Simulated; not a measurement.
# Magnetic state of Fe5SiB2 from several starts

Wanted: the moments of Fe5SiB2 and the energy of each order that was tried.

Calculated with an electronic-structure code; PBEsol; plane-wave spin-polarised DFT, collinear, default PAW files, self-consistent single point.

Report form: the programs' logs are mostly left out.

**1. The structure**

It takes space group I4/mcm (No. 140, tetragonal). Conventional cell: a = 5.510 Å, b = 5.510 Å, c = 10.280 Å, α = 90.00°, β = 90.00°, γ = 90.00°. Nearest to Fe lie 3 B at 2.14 to 2.16 Å and 2 Si at 2.36 Å. Nearest to Fe lie 4 B at 2.20 Å and 8 Fe at 2.48 Å and 2 Si at 2.57 Å. Nearest to Si lie 10 Fe at 2.36 to 2.57 Å. B has 1 B at 1.86 Å and 8 Fe at 2.14 to 2.20 Å nearest. Farther neighbours are not listed.

**2. Start 1: ferro ++++++++++**

The first start has every moment pointing the same way.

input.yaml

```yaml
crystal:
  lattice:
    - [-2.7547555, 2.7547555, 5.139769]
    - [2.7547555, -2.7547555, 5.139769]
    - [2.7547555, 2.7547555, -5.139769]
  atoms:
    - { symbol: Fe, position: [0.532668, 0.032668, 0.837727], spin: 2.8 }
    - { symbol: Fe, position: [0.194941, 0.694941, 0.162273], spin: 2.8 }
    - { symbol: Fe, position: [0.032668, 0.194941, 0.5], spin: 2.8 }
    - { symbol: Fe, position: [0.694941, 0.532668, 0.5], spin: 2.8 }
    - { symbol: Fe, position: [0.467332, 0.967332, 0.162273], spin: 2.8 }
    - { symbol: Fe, position: [0.805059, 0.305059, 0.837727], spin: 2.8 }
    - { symbol: Fe, position: [0.967332, 0.805059, 0.5], spin: 2.8 }
    - { symbol: Fe, position: [0.305059, 0.467332, 0.5], spin: 2.8 }
    - { symbol: Fe, position: [0.5, 0.5, 0.0], spin: 2.8 }
    - { symbol: Fe, position: [0.0, 0.0, 0.0], spin: 2.8 }
    - { symbol: Si, position: [0.25, 0.25, 0.0] }
    - { symbol: Si, position: [0.75, 0.75, 0.0] }
    - { symbol: B, position: [0.880447, 0.380447, 0.260894] }
    - { symbol: B, position: [0.119553, 0.619553, 0.739106] }
    - { symbol: B, position: [0.380447, 0.119553, 0.5] }
    - { symbol: B, position: [0.619553, 0.880447, 0.5] }
magnetization:
  spin_polarized: true
kpoints:
  mp_grid: { grid: [12, 12, 12] }
hamiltonian:
  xc: pbesol
scf:
  occupations: { method: fermi_dirac, width: 0.05 }
  lower_state_search: "off"
checkpoint:
  write: ground.run
  compress: false
  write_wavefunctions: false
  write_every: 100000
```

Command:

```
$ dft run input.yaml --threads 32 --pin off --max-ram 92160MiB --backend cuda --events-out ev --progress --plain --runs-dir out --max-vram 78GiB
```

It took 12 s on 1 × NVIDIA GB200 with 32 threads of Arm Neoverse V2, shared host; peak memory 1.1 GiB.

Site moment by atom:

```csv
atom,site moment (μB)
Fe1,1.66
Fe2,1.66
Fe3,1.66
Fe4,1.66
Fe5,1.66
Fe6,1.66
Fe7,1.66
Fe8,1.66
Fe9,2.00
Fe10,2.00
Si11,-0.08
Si12,-0.08
B13,-0.08
B14,-0.08
B15,-0.08
B16,-0.08
```

The run ends ferromagnetic, with moments up to 2.00 μB.

**3. Run 2 (antiferro q=(1/2,1/2,1/2) +−−++−+−−++−−++−+−−+)**

Wavevectors q are in fractions of the reciprocal vectors of the first cell as typed.

Now an order with opposed moments, at the same cutoff and smearing.

The cell is doubled to 32 atoms to hold this order.

input.yaml

```yaml
crystal:
  lattice:
    - [-5.509511, 5.509511, 10.279538]
    - [0.0, 0.0, 10.279538]
    - [0.0, 5.509511, 0.0]
  atoms:
    - { symbol: Fe, position: [0.8311365, 0.032668, 0.837727], spin: 2.8 }
    - { symbol: Fe, position: [0.3311365, 0.032668, 0.837727], spin: -2.8 }
    - { symbol: Fe, position: [0.6688635, 0.694941, 0.162273], spin: -2.8 }
    - { symbol: Fe, position: [0.1688635, 0.694941, 0.162273], spin: 2.8 }
    - { symbol: Fe, position: [0.6688635, 0.194941, 0.5], spin: 2.8 }
    - { symbol: Fe, position: [0.1688635, 0.194941, 0.5], spin: -2.8 }
    - { symbol: Fe, position: [0.8311365, 0.532668, 0.5], spin: 2.8 }
    - { symbol: Fe, position: [0.3311365, 0.532668, 0.5], spin: -2.8 }
[... 20 atom lines left out ...]
    - { symbol: B, position: [0.880447, 0.119553, 0.5] }
    - { symbol: B, position: [0.380447, 0.119553, 0.5] }
    - { symbol: B, position: [0.619553, 0.880447, 0.5] }
    - { symbol: B, position: [0.119553, 0.880447, 0.5] }
magnetization:
  spin_polarized: true
kpoints:
  mp_grid: { grid: [6, 12, 12] }
hamiltonian:
  xc: pbesol
scf:
  occupations: { method: fermi_dirac, width: 0.05 }
  lower_state_search: "off"
checkpoint:
  write: ground.run
  compress: false
  write_wavefunctions: false
  write_every: 100000
```

Elapsed: 4.5 min, on 1 × NVIDIA GB200 with 32 threads; peak memory 39 GiB.

Residual by cycle:

cycle, log10 residual and a bar from the least value:
```
        1        1.6 ##############################
        5        1.0 #########################
        9       -1.2 #####
       13        1.0 ########################
       17       -0.9 ########
       21       -1.2 #####
       26       -0.1 ###############
       30       -0.2 ##############
       34       -0.2 ##############
       38        0.9 #######################
       42       -1.0 #######
       46       -1.8
```

The run was cut off at its time limit.

After 46 cycles the residual stands at 0.016.

The program's message: “Error: SIGINT received: cancelled by the caller after 46 completed SCF iterations”

**4. Start 3: antiferro +++−−−−++−**

input.yaml

```yaml
crystal:
  lattice:
    - [-2.7547555, 2.7547555, 5.139769]
    - [2.7547555, -2.7547555, 5.139769]
    - [2.7547555, 2.7547555, -5.139769]
  atoms:
    - { symbol: Fe, position: [0.532668, 0.032668, 0.837727], spin: 2.8 }
    - { symbol: Fe, position: [0.194941, 0.694941, 0.162273], spin: 2.8 }
    - { symbol: Fe, position: [0.032668, 0.194941, 0.5], spin: 2.8 }
    - { symbol: Fe, position: [0.694941, 0.532668, 0.5], spin: -2.8 }
    - { symbol: Fe, position: [0.467332, 0.967332, 0.162273], spin: -2.8 }
    - { symbol: Fe, position: [0.805059, 0.305059, 0.837727], spin: -2.8 }
    - { symbol: Fe, position: [0.967332, 0.805059, 0.5], spin: -2.8 }
    - { symbol: Fe, position: [0.305059, 0.467332, 0.5], spin: 2.8 }
    - { symbol: Fe, position: [0.5, 0.5, 0.0], spin: 2.8 }
    - { symbol: Fe, position: [0.0, 0.0, 0.0], spin: -2.8 }
    - { symbol: Si, position: [0.25, 0.25, 0.0] }
    - { symbol: Si, position: [0.75, 0.75, 0.0] }
    - { symbol: B, position: [0.880447, 0.380447, 0.260894] }
    - { symbol: B, position: [0.119553, 0.619553, 0.739106] }
    - { symbol: B, position: [0.380447, 0.119553, 0.5] }
    - { symbol: B, position: [0.619553, 0.880447, 0.5] }
magnetization:
  spin_polarized: true
kpoints:
  mp_grid: { grid: [12, 12, 12] }
hamiltonian:
  xc: pbesol
scf:
  occupations: { method: fermi_dirac, width: 0.05 }
  lower_state_search: "off"
checkpoint:
  write: ground.run
  compress: false
  write_wavefunctions: false
  write_every: 100000
```

Elapsed: 3.9 min, on 1 × NVIDIA GB200 with 32 threads; peak memory 10 GiB.

Residual by cycle:

cycle, log10 residual and a bar from the least value:
```
        1        1.3 ##############################
        8       -1.6 #############
       16       -1.4 ##############
       23       -2.6 #######
       31       -3.6 ##
       38       -3.1 ####
       46       -3.0 #####
       53       -3.2 ####
       61       -3.7 #
       68       -3.9 
       76       -3.3 ###
       83       -2.5 ########
```

The run was cut off at its time limit.

After 83 cycles the residual stands at 0.0030.

The program's message: “Error: SIGINT received: cancelled by the caller after 83 completed SCF iterations”

**5. Run 4 (antiferro ++++−−−−−+)**

The density is converged from the given moments; the state reached depends on that start.

Changes to input.yaml since step 4:

```diff
@@ -9,3 +9,3 @@
     - { symbol: Fe, position: [0.032668, 0.194941, 0.5], spin: 2.8 }
-    - { symbol: Fe, position: [0.694941, 0.532668, 0.5], spin: -2.8 }
+    - { symbol: Fe, position: [0.694941, 0.532668, 0.5], spin: 2.8 }
     - { symbol: Fe, position: [0.467332, 0.967332, 0.162273], spin: -2.8 }
@@ -13,5 +13,5 @@
     - { symbol: Fe, position: [0.967332, 0.805059, 0.5], spin: -2.8 }
-    - { symbol: Fe, position: [0.305059, 0.467332, 0.5], spin: 2.8 }
-    - { symbol: Fe, position: [0.5, 0.5, 0.0], spin: 2.8 }
-    - { symbol: Fe, position: [0.0, 0.0, 0.0], spin: -2.8 }
+    - { symbol: Fe, position: [0.305059, 0.467332, 0.5], spin: -2.8 }
+    - { symbol: Fe, position: [0.5, 0.5, 0.0], spin: -2.8 }
+    - { symbol: Fe, position: [0.0, 0.0, 0.0], spin: 2.8 }
     - { symbol: Si, position: [0.25, 0.25, 0.0] }
```

Run time: 22 s. Hardware: 1 × NVIDIA GB200 with 32 threads; peak memory 1.2 GiB; 6.5 min of CPU time.

The run ends antiferromagnetic, with moments up to 1.51 μB, 65.4 meV an atom above the first run in free energy.

**6. Order 5, typed as antiferro +−++++−−−−**

Changes to input.yaml since step 5:

```diff
@@ -7,7 +7,7 @@
     - { symbol: Fe, position: [0.532668, 0.032668, 0.837727], spin: 2.8 }
-    - { symbol: Fe, position: [0.194941, 0.694941, 0.162273], spin: 2.8 }
+    - { symbol: Fe, position: [0.194941, 0.694941, 0.162273], spin: -2.8 }
     - { symbol: Fe, position: [0.032668, 0.194941, 0.5], spin: 2.8 }
     - { symbol: Fe, position: [0.694941, 0.532668, 0.5], spin: 2.8 }
-    - { symbol: Fe, position: [0.467332, 0.967332, 0.162273], spin: -2.8 }
-    - { symbol: Fe, position: [0.805059, 0.305059, 0.837727], spin: -2.8 }
+    - { symbol: Fe, position: [0.467332, 0.967332, 0.162273], spin: 2.8 }
+    - { symbol: Fe, position: [0.805059, 0.305059, 0.837727], spin: 2.8 }
     - { symbol: Fe, position: [0.967332, 0.805059, 0.5], spin: -2.8 }
@@ -15,3 +15,3 @@
     - { symbol: Fe, position: [0.5, 0.5, 0.0], spin: -2.8 }
-    - { symbol: Fe, position: [0.0, 0.0, 0.0], spin: 2.8 }
+    - { symbol: Fe, position: [0.0, 0.0, 0.0], spin: -2.8 }
     - { symbol: Si, position: [0.25, 0.25, 0.0] }
```

Run time: 3.6 min. Hardware: 1 × NVIDIA GB200 with 32 threads; peak memory 24 GiB.

Residual by cycle:

cycle, log10 residual and a bar from the least value:
```
        1        1.3 ##############################
        5        0.5 ##########################
       10       -2.3 ###########
       14       -1.0 ##################
       19       -1.7 ##############
       23       -2.5 ##########
       28       -1.5 ###############
       32       -2.1 ############
       37       -2.1 ###########
       41        0.1 ########################
       46       -0.6 ####################
       50       -4.3
```

The run was cut off at its time limit.

After 50 cycles the residual stands at 5.6e-5.

The program's message: “Error: SIGINT received: cancelled by the caller after 50 completed SCF iterations”

**7. Ranking**

Lowest of the starts tried; no proof of the ground state. Ranking, by row:

```
         typed order        final state  order kept  energy over the lowest (meV an atom)  energy (meV a magnetic atom)  largest moment (μB)  net moment (μB a cell)  atoms
    ferro ++++++++++      ferromagnetic         yes                                     0                             0                1.998                   17.01     16
antiferro ++++-----+  antiferromagnetic         yes                                 65.45                         104.7                1.509                       0     16
```

**8. Results**

```
lowest state found                : ferromagnetic (typed ferro ++++++++++)
largest site moment in that state : 2.00 μB
net moment a cell in that state   : 17.0 μB
next state                        : antiferromagnetic, 105 meV a magnetic atom higher
```

Of the runs that finished, the ferromagnetic state from the start «ferro ++++++++++» lies lowest, with moments up to 2.00 μB, 105 meV a magnetic atom below the next, an antiferromagnetic state. Not in the ranking, since the run did not finish: «antiferro q=(1/2,1/2,1/2) +−−++−+−−++−−++−+−−+», «antiferro +++−−−−++−» and «antiferro +−++++−−−−».

What this leaves open: Only free energies at a smearing of 0.05 eV are compared; with states at the Fermi level the differences shift at zero width. Only 2 distinct collinear end states were compared; further patterns, canted and longer-period orders are not in the ranking. The cell is a computed entry of a database, at its computed volume; whether it is the phase that this substance takes at low temperature was not checked, so the results belong to this structure alone. The program's own search for lower states was off in the run that this rests on.

[Logs and program files are shortened in this print: banners, set-up blocks, solver, clock and traceback lines can be left out without a mark of their own.]

[Logs are printed without paths, hosts, clocks, repeated set-up lines and the standing remarks that a program may print on its own settings, such as how far it seeks lower states.]

[Hosts, paths, dates, database ids (printed as entryN), source tags and the programs' standing remarks are cut or masked in the printed files.]

[Where a cell is said to come from a database of computed structures, the database is the Materials Project.]
